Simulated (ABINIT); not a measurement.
A series of runs on SnO2 (Pnnm).

Symmetry: Pnnm, No. 58, orthorhombic system. The conventional cell has a = 4.788 Å, b = 4.867 Å, c = 3.241 Å, α = 90.00°, β = 90.00°, γ = 90.00°. Nearest to Sn lie 6 O at 2.09 to 2.10 Å. O has 3 Sn at 2.09 to 2.10 Å nearest. Farther neighbours and most contacts between anions are not listed.

```xyz
6
Lattice="4.7880 0.0000 0.0000 0.0000 4.8666 0.0000 0.0000 0.0000 3.2409" Properties=species:S:1:pos:R:3 pbc="T T T"
Sn    2.3940    2.4333    1.6204
Sn    0.0000    0.0000    0.0000
O     1.3974    1.5624    0.0000
O     3.7914    0.8709    1.6204
O     0.9966    3.9957    1.6204
O     3.3906    3.3042    0.0000
```

The cell and positions are those that the Materials Project relaxed with its own functionals (PBE, PBE+U or r2SCAN), kept fixed. This is not the form that SnO2 usually takes at ambient conditions.

G0W0 on LDA (2×2×4 mesh, Godby-Needs plasmon pole), bands and screening cutoff raised together. Program: ABINIT 10.8.3.

```
                             run  1000 / bands  G0W0 gap (eV)
340 bands, screening to 201.4 eV         2.941          2.071
  244 bands, screening to 157 eV         4.098          2.035
 126 bands, screening to 90.6 eV         7.937          1.996
  94 bands, screening to 68.6 eV         10.64          2.009
  72 bands, screening to 50.3 eV         13.89          2.138
```

Q: Fit the values against 1000 / bands by a straight line and predict the withheld run, 176 bands, screening to 120.8 eV (1000 / bands = 5.682). How good is the prediction?

Least squares: the means are x = 7.901 and y = 2.050 eV; Σ(x − x̄)(y − ȳ) = 0.3657 and Σ(x − x̄)² = 82.41, so the slope is 0.004437.

G0W0: 2.015 +0.00444 x eV, with an r.m.s. residual of 0.048 eV. It predicts 2.040 eV; the run gave 2.003 eV, a miss of −0.037 eV, 26 % of the range of the series. The form is too simple for this series: the cheapest rung is not yet where the law holds.

With all rows in place the slope between neighbours lies between -0.03111 and +0.03969, so the series is no line and its intercept is not to be trusted.

Limits: not at the basis limit; no spin-orbit coupling; coarse k mesh.

Measured cost of this study's runs, whether or not they are used above (ABINIT, LDA, SnO2, 6 atoms, cutoff 42 Ha), all on 8 MPI ranks of Arm Neoverse V2, shared host:

| run | k-mesh | bands | screening cutoff | frequencies | wall time |
| --- | --- | --- | --- | --- | --- |
| SCF | 4×4×6 | – | – | – | 51 s |
| states at fixed density | 2×2×4 | 374 | – | – | 4.1 min |
| screening | 2×2×4 | 72 | 1.9 Ha | plasmon pole | 18 s |
| G0W0 self-energy | 2×2×4 | 72 | 1.9 Ha | plasmon pole | 5.6 s |
| screening | 2×2×4 | 94 | 2.5 Ha | plasmon pole | 30 s |
| G0W0 self-energy | 2×2×4 | 94 | 2.5 Ha | plasmon pole | 7.2 s |
| screening | 2×2×4 | 126 | 3.3 Ha | plasmon pole | 46 s |
| G0W0 self-energy | 2×2×4 | 126 | 3.3 Ha | plasmon pole | 12 s |
| screening | 2×2×4 | 176 | 4.4 Ha | plasmon pole | 71 s |
| G0W0 self-energy | 2×2×4 | 176 | 4.4 Ha | plasmon pole | 21 s |
| screening | 2×2×4 | 244 | 5.8 Ha | plasmon pole | 3.9 min |
| G0W0 self-energy | 2×2×4 | 244 | 5.8 Ha | plasmon pole | 60 s |
| screening | 2×2×4 | 340 | 7.4 Ha | plasmon pole | 6.7 min |
| G0W0 self-energy | 2×2×4 | 340 | 7.4 Ha | plasmon pole | 2.8 min |

Each time is that of one step. Some steps read the files of earlier runs, which need not all be listed here.

[Paths, hosts, dates, memory and timing lines, banners, echoed tables and standing remarks are left out of the program output.]

[Logs are printed without paths, hosts, clocks, repeated set-up lines and the standing remarks that a program may print on its own settings, such as how far it seeks lower states.]

[Runs of the session that timed out or met a known fault of the program may be left out.]

[Hosts, paths, dates, database ids (printed as entryN), source tags and the programs' standing remarks are cut or masked in the printed files.]

[G0W0 gaps are taken among the corrected bands and points alone; a level outside them can change the order at an edge.]

[Where the unnamed code stands beside ABINIT at settings called matched, ABINIT's density can come from a denser mesh and the files from another edition; pairs whose starting gaps differed by over 0.03 eV were left out, so agreement reads better than it is.]
